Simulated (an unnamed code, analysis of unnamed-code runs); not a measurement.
# H centre (neutral interstitial F) in CaF2: hyperfine coupling against experiment, part 2 of 2

Aim: the hyperfine coupling of the H centre (neutral interstitial F) in CaF2, to be set beside the measurement. Set-up: HSE06 on PBE structures, 108-site cell, PBE lattice, 420 eV, k: the single point 1/4 1/4 1/4 then the zone centre alone. The model is a cell of 108 host atoms with 1 F put in. The isotropic coupling follows from the spin density at the nucleus, the nuclear g-factor and the total spin. Exact exchange opens the gap, stiffens bonds and lessens the self-interaction error, at many times the cost.

unnamed code; HSE06 on PBE structures, 108-site cell, PBE lattice, 420 eV, k: the single point 1/4 1/4 1/4 then the zone centre alone.

So far: The starting structure; Relaxation, charge 0.

### 2. Relaxation, charge 0 (continued)

Level of this step: plane-wave PAW DFT, PBE; relaxation of all atoms of a defect supercell (unnamed code).

Step by step:

| step | energy less that of the first step (eV) | largest force component (eV/Å) |
| --- | --- | --- |
| 1 | 0.0000 | 1.3172 |
| 2 | -0.5155 | 0.6682 |
| 3 | -0.7219 | 0.2489 |
| 4 | -0.7975 | 0.1760 |
| 5 | -0.8185 | 0.0384 |
| 6 | -0.8245 | 0.0258 |
| 7 | -0.7613 | 0.1933 |
| 8 | -0.8288 | 0.0170 |

Relaxation step 7 was tried and not accepted.

The atoms that moved most (Å):

| atom | dx | dy | dz | length |
| --- | --- | --- | --- | --- |
| F109 | 0.343 | -0.342 | -0.343 | 0.593 |
| F56 | 0.242 | -0.241 | -0.244 | 0.420 |
| F21 | 0.093 | 0.089 | 0.089 | 0.156 |
| F9 | -0.087 | 0.088 | -0.095 | 0.156 |
| F18 | -0.087 | -0.095 | 0.087 | 0.156 |
| F23 | 0.062 | 0.071 | -0.060 | 0.112 |
| F20 | -0.067 | -0.060 | -0.059 | 0.108 |
| F32 | 0.059 | -0.060 | 0.068 | 0.108 |

Neighbours of F109 at the end:

| atom | distance (Å) |
| --- | --- |
| F56 | 2.137 |
| F21 | 2.488 |
| F9 | 2.488 |
| F18 | 2.489 |
| F93 | 2.495 |
| F32 | 2.559 |
| F20 | 2.559 |
| F23 | 2.561 |

Numbers from this step:

* free energy: -124637.7227 eV
* total moment: 1 μB
* integral of the absolute spin density: 1.095 μB
* spin contamination: 0.001974

The relaxation ends 7.6 meV an atom lower, with a largest force component of 0.017 eV/Å.

### 3. Contact spin densities

The relaxed structure is kept, and the final numbers are taken at the final level and k-points.

This step: plane-wave PAW DFT, HSE06; single point of a defect supercell on the structure relaxed with PBE.

File point/input.yaml:

```yaml
crystal:
  lattice:
    - [0.0, 8.26565281, 8.26565281]
    - [8.26565281, 0.0, 8.26565281]
    - [11.02087042, 11.02087042, 0.0]
  atoms:
    - { symbol: Ca, position: [5.6463e-05, -0.000463852, 9.9213e-05] }
    - { symbol: F, position: [0.083493976, 0.082042322, 0.063007839] }
[... 6 atom lines left out ...]
    - { symbol: F, position: [0.254847691, 0.233645412, 0.69186289] }
[... 8 atom lines left out ...]
    - { symbol: F, position: [0.254793793, 0.589061384, 0.425287244] }
[... 2 atom lines left out ...]
    - { symbol: F, position: [0.255095769, 0.588976909, 0.691721531] }
[... 20 atom lines left out ...]
    - { symbol: F, position: [0.579863521, 0.254335793, 0.440821176] }
[... 2 atom lines left out ...]
    - { symbol: F, position: [0.580205171, 0.254353142, 0.683363701] }
[... 8 atom lines left out ...]
    - { symbol: F, position: [0.579767916, 0.578047037, 0.440922957] }
    - { symbol: Ca, position: [0.327675425, 0.333642185, 0.500307147] }
    - { symbol: F, position: [0.409330554, 0.418946785, 0.564429287] }
[... 1 atom line left out ...]
    - { symbol: Ca, position: [0.327687257, 0.333615873, 0.753852165] }
[... 8 atom lines left out ...]
    - { symbol: Ca, position: [0.327840857, 0.671533675, 0.500204912] }
[... 23 atom lines left out ...]
    - { symbol: Ca, position: [0.673380748, 0.331368682, 0.498001996] }
[... 17 atom lines left out ...]
    - { symbol: F, position: [0.185385725, 0.493706862, 0.620407272] }
basis:
  ecutwfc: 420
  xc_grid: 2
hamiltonian:
  xc: hse06
kpoints:
  mp_grid: { grid: [1, 1, 1] }
magnetization:
  spin_polarized: true
  initial_magnetization: 1
  spin_locking: { lock_magnetization: hard }
scf:
  occupations: { method: fermi_dirac, width: 0.01 }
  max_iter: 120
output:
  forces: true
  efg: {}
  eigenvalues: true
checkpoint:
  read: "../relax.run"
```

The run is started by

```sh
> dft run input.yaml --threads 8 --pin off --max-ram 14131MiB --backend cpu --events-out ev --progress --plain --runs-dir out
```

Numbers of over 12 decimals in the logs are rounded to 6 here.

What it wrote:

```text
[...]
Warning: checkpoint.read: hamiltonian.xc differs: saved pbe, current hse06; the SCF iterates under this deck's functional from the saved state
exact exchange: scf.exx.singularity resolves to wigner_seitz, which cuts the screened interaction at the faces of the exchange supercell's Wigner-Seitz cell, so that each pair interacts once, at the shortest of its separations (the periodic images that this [...]
[...]
Crystal: 109 atoms, lattice volume = 1505.914 Å³
Basis set: ecut = 420 eV, 29551 PW (Γ), exchange–correlation on 160×160×216 points (8 copies of the dense FFT grid, shifted against one another)
Bands: 545, of which v1, the nominal top of the filled ones, is band 436 counted from 1 (435 counted from 0)
Symmetry: 1 space group operations
[...]
k-points: 1
[...]
Starting moments: Σ|m| = 1 μB on 109 of 109 sites; this step starts from the density that it was given
[...]
atom  21  F  V_zz =    -1.148374   η = 0.2852   by run symmetry: allowed
[...]
atom  42  F  V_zz =    +0.360214   η = 0.8558   by run symmetry: allowed
[...]
atom  54  F  V_zz =    +0.365357   η = 0.8714   by run symmetry: allowed
[...]
atom  55  Ca V_zz =    -0.313088   η = 0.6339   by run symmetry: allowed
[...]
atom  56  F  V_zz =   +13.001124   η = 0.0015   by run symmetry: allowed
[...]
atom  58  Ca V_zz =    -0.327037   η = 0.5286   by run symmetry: allowed
[...]
atom  67  Ca V_zz =    -0.327049   η = 0.5662   by run symmetry: allowed
[...]
atom 109  F  V_zz =   +38.621236   η = 0.0003   by run symmetry: allowed
[...]
--- Band table (eV) ---
[...]
[key lines of the parts left out:]
Magnetization: 1.0000 μB (436.0000 up, 435.0000 down)
Free energy (F): -124657.103111 eV
Fermi energy:    2.642657 (↑ 6.092813, ↓ 2.639568) eV
```

Elapsed: 17 min, on 8 threads of Arm Neoverse V1, shared host; peak memory 7.8 GiB; 2.2 h of CPU time.

Numbers from this step:

```
free energy                           : -124657.1031 eV
total moment                          : 1 μB
integral of the absolute spin density : 1.141 μB
spin contamination                    : 0.005547
```

The largest moments in the atoms' spheres: F109 0.67, F56 0.25, F93 0.06, F32 0.00, F20 0.00, F23 0.00 μB.

Isotropic hyperfine couplings from the contact spin densities (Fermi contact term with core polarisation, no dipolar part), the largest:

| atom | isotope | distance from the centre (Å) | contact spin density (e/Å³) | A (MHz) |
| --- | --- | --- | --- | --- |
| F56 | 19F | 0.74 | 0.453 | 282.2 |
| F109 | 19F | 1.40 | 0.412 | 256.9 |
| F93 | 19F | 3.89 | 0.106 | 65.9 |
| F21 | 19F | 2.51 | -0.0132 | -8.2 |
| F9 | 19F | 2.51 | -0.0132 | -8.2 |
| F18 | 19F | 2.51 | -0.0132 | -8.2 |
| F42 | 19F | 3.22 | 0.00477 | 3.0 |
| F45 | 19F | 3.22 | 0.00471 | 2.9 |
| F54 | 19F | 3.22 | 0.00468 | 2.9 |
| Ca55 | 43Ca | 2.28 | -0.0338 | 1.5 |

### 4. Results

* 19F on the interstitial side, contact part: 256.9 MHz
* 19F on the lattice side, contact part: 282.2 MHz
* integral of the absolute spin density: 1.14 μB
* time of the whole chain: 27 min on 8 threads

19F on the interstitial side, contact part: computed 256.9 MHz, measured 644.6 MHz; 387.7 MHz (60 %) below the measurement. 19F on the lattice side, contact part: computed 282.2 MHz, measured 619.4 MHz; 337.1 MHz (54 %) below the measurement. Only the isotropic (Fermi contact) part is computed, with core polarisation; no vibrational averaging. Limits: the zone centre alone is a coarse sampling for this cell; the structure comes from another functional than the final numbers.

[Logs are printed without paths, hosts, clocks, repeated set-up lines and the standing remarks that a program may print on its own settings, such as how far it seeks lower states.]

[Hosts, paths, dates, database ids (printed as entryN), source tags and the programs' standing remarks are cut or masked in the printed files.]

[For some hosts the program warned that the k-mesh of the response run may be too coarse for force constants and the static dielectric constant; such warnings are not shown here.]
